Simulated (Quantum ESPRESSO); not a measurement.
# BP (F-43m): modes at Γ and the response to a field

Which modes does BP (F-43m) have at the zone centre?

Main program and level: Quantum ESPRESSO 7.5; DFT LDA, scalar-relativistic, plane waves, PseudoDojo norm-conserving pseudopotentials.

**What experiment says.**

“Thermal expansion coefficients of high thermal conducting BAs and BP materials” (2019, arxiv:1906.04101) reports for BP, zinc blende, by single-crystal XRD (Mo K-alpha) (metal-flux-grown single crystal, 100 K): lattice constant a (cubic a at 100 K) 4.5383 ± 0.0008 Å.

“Boron phosphide under pressure: in situ study by Raman scattering and X-ray diffraction” (2015, arxiv:1505.05714) reports for BP, zinc blende, by Raman scattering, 514.5 nm, backscattering (synthetic BP; powder or crystal not specified, 300 K): Raman mode (TO at Gamma (T2), ambient spectrum) 794 cm⁻¹ [very weak band; the pressure fit in the same paper quotes about 797 cm-1].

This is a report of a sequence of runs, with most program output left out.

## (1) The starting structure

The structure is cubic, space group F-43m (No. 216). The conventional cell has a = 4.538 Å, b = 4.538 Å, c = 4.538 Å, α = 90.00°, β = 90.00°, γ = 90.00°. Nearest to B lie 4 P at 1.97 Å. P has 4 B at 1.97 Å nearest. Farther neighbours are not listed.

## (2) A first look

Before anything dear is run, a loose run with smearing shows whether this is a metal and how far the cell is from rest.

The input, probe.in:

```
 &control
    calculation='scf',
    prefix='x',
    outdir='./tmp',
    pseudo_dir='./pseudo',
    tprnfor=.true.,
    tstress=.true.,
    verbosity='high',
 /
 &system
    ibrav=0,
    nat=2,
    ntyp=2,
    ecutwfc=84.0,
    occupations='smearing',
    smearing='gaussian',
    degauss=0.01,
 /
 &electrons
    conv_thr=1.0d-07,
    mixing_beta=0.7,
    electron_maxstep=100,
 /
ATOMIC_SPECIES
 B      10.8100  B.upf
 P      30.9738  P.upf
CELL_PARAMETERS angstrom
    -2.269000000    0.000000000    2.269000000
     0.000000000    2.269000000    2.269000000
    -2.269000000    2.269000000    0.000000000
ATOMIC_POSITIONS crystal
 B      0.000000000   0.000000000   0.000000000
 P      0.250000000   0.250000000   0.250000000
K_POINTS automatic
 6 6 6 0 0 0
```

Command:

```sh
$ OMP_NUM_THREADS=1 mpirun -n 4 pw.x -nk 4 -in probe.in > probe.out
```

Run time: 2.5 s. Hardware: 4 MPI ranks of Arm Neoverse N1, shared host.

Numbers from this step:

- volume per atom: 11.68 Å³
- pressure: -5.431 GPa
- gap on the k-mesh: 1.315 eV

A gap of 1.3 eV opens on this mesh, so the crystal is taken as an insulator; the start stands at -5.4 GPa.

## (3) Relaxing the cell and atoms

The relaxation runs at a cutoff a fifth above that of the response, since stress converges more slowly with the basis than frequencies do. Forces and stress are brought to rest with tight thresholds.

The input, relax.in:

```
 &control
    calculation='vc-relax',
    prefix='x',
    outdir='./tmp',
    pseudo_dir='./pseudo',
    tprnfor=.true.,
    tstress=.true.,
    forc_conv_thr=2.0d-05,
    etot_conv_thr=1.0d-07,
    nstep=40,
 /
 &system
    ibrav=0,
    nat=2,
    ntyp=2,
    ecutwfc=101,
    occupations='fixed',
    nbnd=6,
 /
 &electrons
    conv_thr=1.0d-11,
    mixing_beta=0.7,
    electron_maxstep=100,
 /
 &ions
 /
 &cell
    press_conv_thr=0.2,
 /
ATOMIC_SPECIES
 B      10.8100  B.upf
 P      30.9738  P.upf
CELL_PARAMETERS angstrom
    -2.269000000    0.000000000    2.269000000
     0.000000000    2.269000000    2.269000000
    -2.269000000    2.269000000    0.000000000
ATOMIC_POSITIONS crystal
 B      0.000000000   0.000000000   0.000000000
 P      0.250000000   0.250000000   0.250000000
K_POINTS automatic
 10 10 10 0 0 0
```

Command:

```sh
$ OMP_NUM_THREADS=1 mpirun -n 4 pw.x -nk 4 -in relax.in > relax.out
```

The job ended after 30 s (4 MPI ranks; 2 min of CPU time).

The steps of the relaxation:

```csv
step,energy less that of the first step (eV),largest force (eV/Å),pressure (GPa),volume (Å³)
1,0.0000,0.0000,-5.55,23.36
2,-0.0135,0.0000,-0.93,22.71
3,-0.0138,0.0000,0.04,22.58
4,-0.0138,0.0000,0.00,22.59
5,-0.0138,0.0000,0.00,22.59
```

```csv
"conventional cell, symmetrised",before,after,change
a (Å),4.538,4.487,-1.1 %
b (Å),4.538,4.487,-1.1 %
c (Å),4.538,4.487,-1.1 %
volume (Å³/atom),11.68,11.29,-3.3 %
```

The relaxed structure:

```
CELL_PARAMETERS angstrom
-2.24355 0.00000 2.24355
0.00000 2.24355 2.24355
-2.24355 2.24355 0.00000
ATOMIC_POSITIONS crystal
B 0.00000 0.00000 0.00000
P 0.25000 0.25000 0.25000
```

The last row of the table of steps is pw.x's closing run on a basis chosen anew for the final cell, so its energy can jump.

Numbers from this step:

| Item | Value |
| --- | --- |
| volume per atom | 11.29 Å³ |
| pressure | -0.001 GPa |
| gap on the k-mesh | 1.163 eV |

The volume changes by -3.3 % from the cell with which this run began.

## (4) Ground state

Perturbation theory inherits every error of the wavefunctions, so the threshold is set near the limit of the arithmetic. With a gap, occupations are fixed, which also allows the response to an electric field.

The input, scf.in:

```
 &control
    calculation='scf',
    prefix='x',
    outdir='./tmp',
    pseudo_dir='./pseudo',
    tprnfor=.true.,
    tstress=.true.,
 /
 &system
    ibrav=0,
    nat=2,
    ntyp=2,
    ecutwfc=84.0,
    occupations='fixed',
    nbnd=6,
 /
 &electrons
    conv_thr=1.0d-12,
    mixing_beta=0.7,
    electron_maxstep=100,
 /
ATOMIC_SPECIES
 B      10.8100  B.upf
 P      30.9738  P.upf
CELL_PARAMETERS angstrom
    -2.243553682    0.000000000    2.243553682
     0.000000000    2.243553682    2.243553682
    -2.243553682    2.243553682    0.000000000
ATOMIC_POSITIONS crystal
 B      0.000000000   0.000000000   0.000000000
 P      0.250000000   0.250000000   0.250000000
K_POINTS automatic
 12 12 12 0 0 0
```

Command:

```sh
$ OMP_NUM_THREADS=1 mpirun -n 4 pw.x -nk 4 -in scf.in > scf.out
```

Wall time 8.9 s (4 MPI ranks); 35 s of CPU time.

Read from the output:

```
pressure          : -0.01 GPa
gap on the k-mesh : 1.157 eV
```

The cell stands at -0.01 GPa, close enough for phonons.

## (5) Linear response at Γ

At q = 0 one unit cell holds all displacements; symmetry groups them into irreducible representations that are solved one by one. The response to a field gives ε∞ and the Born charges, which polar modes need.

The input, ph.in:

```
phonons
 &inputph
    prefix='x',
    outdir='./tmp',
    fildyn='g.dyn',
    tr2_ph=1.0d-18,
    epsil=.true.,
 /
0.000000000000 0.000000000000 0.000000000000
```

Command:

```sh
$ OMP_NUM_THREADS=1 mpirun -n 4 ph.x -nk 4 -in ph.in > ph.out
```

Elapsed: 1.8 min, on 4 MPI ranks.

Numbers from this step:

* miss of the charge sum rule: 0.003640 e
* largest acoustic frequency at the zone centre before the sum rule: -0.53 cm⁻¹
* highest optical zone-centre mode (no LO-TO term): 821.2 cm⁻¹
* lowest optical zone-centre mode: 821.2 cm⁻¹
* mean high-frequency dielectric constant: 9.159
* largest Born charge in size (third of the trace): 0.6452 e

Born charge (rows field, columns displacement), before the sum rule (e), principal values of the symmetric part by kind of site:

```csv
atom,atoms with these values,low,middle,high,mean
B1,1,-0.6452,-0.6452,-0.6452,-0.6452
P2,1,0.6415,0.6415,0.6415,0.6415
```

In full for P2:

```
0.6415 0.0000 0.0000
0.0000 0.6415 0.0000
0.0000 0.0000 0.6415
```

High-frequency dielectric tensor:

```
9.16 0.00 0.00
0.00 9.16 0.00
0.00 0.00 9.16
```

The acoustic modes at Γ come out as far as 0.5 cm⁻¹ from zero, where they should vanish, a small numerical error; the Born charges miss their sum rule by 0.0036 e, which is good.

## (6) Modes with the sum rule

A rigid shift of the crystal must cost nothing, but grids and finite bases break this; the acoustic sum rule is imposed before the matrix is diagonalised again. With Born charges the intensities follow, and the static dielectric tensor.

The input, dynmat.in:

```
 &input
    fildyn='g.dyn',
    asr='simple',
    fileig='dynmat.eig',
    lperm=.true.,
 /
```

Command:

```sh
$ dynmat.x -in dynmat.in > dynmat.out
```

Run time: 0.5 s. Hardware: 1 thread.

Numbers from this step:

| Property | Result |
| --- | --- |
| mean static dielectric constant | 9.326 |

Unit eigenvectors of the mass-weighted matrix after the sum rule; no LO-TO term. The modes at Γ (shares of kinetic energy by element, %):

```csv
mode,frequency (cm⁻¹),symmetry,B %,P %
1,0.0,acoustic,26,74
2,0.0,acoustic,26,74
3,0.0,acoustic,26,74
4,821.2,T2,74,26
5,821.2,T2,74,26
6,821.2,T2,74,26
```

Displacements in mode 5 (821.2 cm⁻¹), the largest set to 1:
```
B1   0.00  0.00  1.00
P2   0.00  0.00 -0.35
```

Degenerate modes summed, no LO-TO term. Lines of the infrared spectrum (strongest = 100):

```csv
position (cm⁻¹),lines merged,label,"IR intensity, relative"
821,3,T2,100
```

Static dielectric tensor (ions relaxed, fixed cell):

```
9.33 0.00 0.00
0.00 9.33 0.00
0.00 0.00 9.33
```

The rule moves no optical mode by more than 0.1 cm⁻¹.

## (7) Modes along a direction of q (1 0 0)

A longitudinal polar mode sets up a macroscopic field that stiffens it; the term hangs on the direction from which q goes to zero.

The input, dynmat.in:

```
 &input
    fildyn='g.dyn',
    asr='simple',
    fileig='dynmat.eig',
    q(1)=1.0,
    q(2)=0.0,
    q(3)=0.0,
 /
```

Command:

```sh
$ dynmat.x -in dynmat.in > dynmat.out
```

It took 0.48 s on 1 thread.

Read from the output:

- highest mode moved by the LO-TO term: 828.6 cm⁻¹

Zone-centre frequencies as printed; negative means imaginary. Modes:

```csv
mode,frequency (cm⁻¹)
1,0
2,0
3,0
4,821.2
5,821.2
6,828.6
```

The field moves one mode, from 821 to 829 cm⁻¹; the others stay.

## (8) What came out

| Quantity | Value |
| --- | --- |
| space group after relaxation | F-43m |
| volume per atom | 11.3 Å³ |
| gap on the k-mesh | 1.16 eV |
| highest optical zone-centre mode (no LO-TO term) | 821.2 cm⁻¹ |
| highest mode moved by the LO-TO term | 828.6 cm⁻¹ |
| mean high-frequency dielectric constant | 9.16 |
| largest Born charge in size (third of the trace) | 0.645 e |
| mean static dielectric constant | 9.33 |
| imaginary optical modes at the zone centre (no q mesh in this session) | none |

**Reading.** At the LDA level the optical modes of BP (F-43m) at the zone centre (no LO-TO term) lie at 821 cm⁻¹. Along the directions run, the highest mode that the macroscopic field moves lies at 829 cm⁻¹. Lattice motion raises the mean dielectric constant from 9.159 to 9.326. The Lyddane-Sachs-Teller relation holds: (ωLO/ωTO)² is 1.02 and ε₀/ε∞ is 1.02. These are harmonic frequencies at zero temperature: anharmonic shifts and linewidths and thermal expansion are left out.

Computed beside measured:

```
                                      quantity  measured  LDA PseudoDojo norm-conserving, Quantum ESPRESSO
                        lattice constant a (Å)    4.5383                                    4.487 (-1.1 %)
Raman mode, TO at Gamma (T2), ambient … (cm⁻¹)       794                                      821 (+3.4 %)
```

Measured values from arxiv:1906.04101 (2019) and arxiv:1505.05714 (2015).

Verdict: The lattice constant a is off by -1.1 %: fair agreement. The Raman mode is off by +3.4 %: fair agreement. The grades are ours: good and fair within 0.7 and 1.5 % for the lattice constant a and 3 and 7 % for the Raman mode. For lattice constants and Raman mode the calculation has a static lattice, without zero-point motion or thermal expansion (measured at up to 300 K).

[Host names and launcher messages were left out of these logs when they were recorded.]

[Logs are printed without paths, hosts, clocks, repeated set-up lines and the standing remarks that a program may print on its own settings, such as how far it seeks lower states.]

[Hosts, paths, dates, database ids (printed as entryN), source tags and the programs' standing remarks are cut or masked in the printed files.]
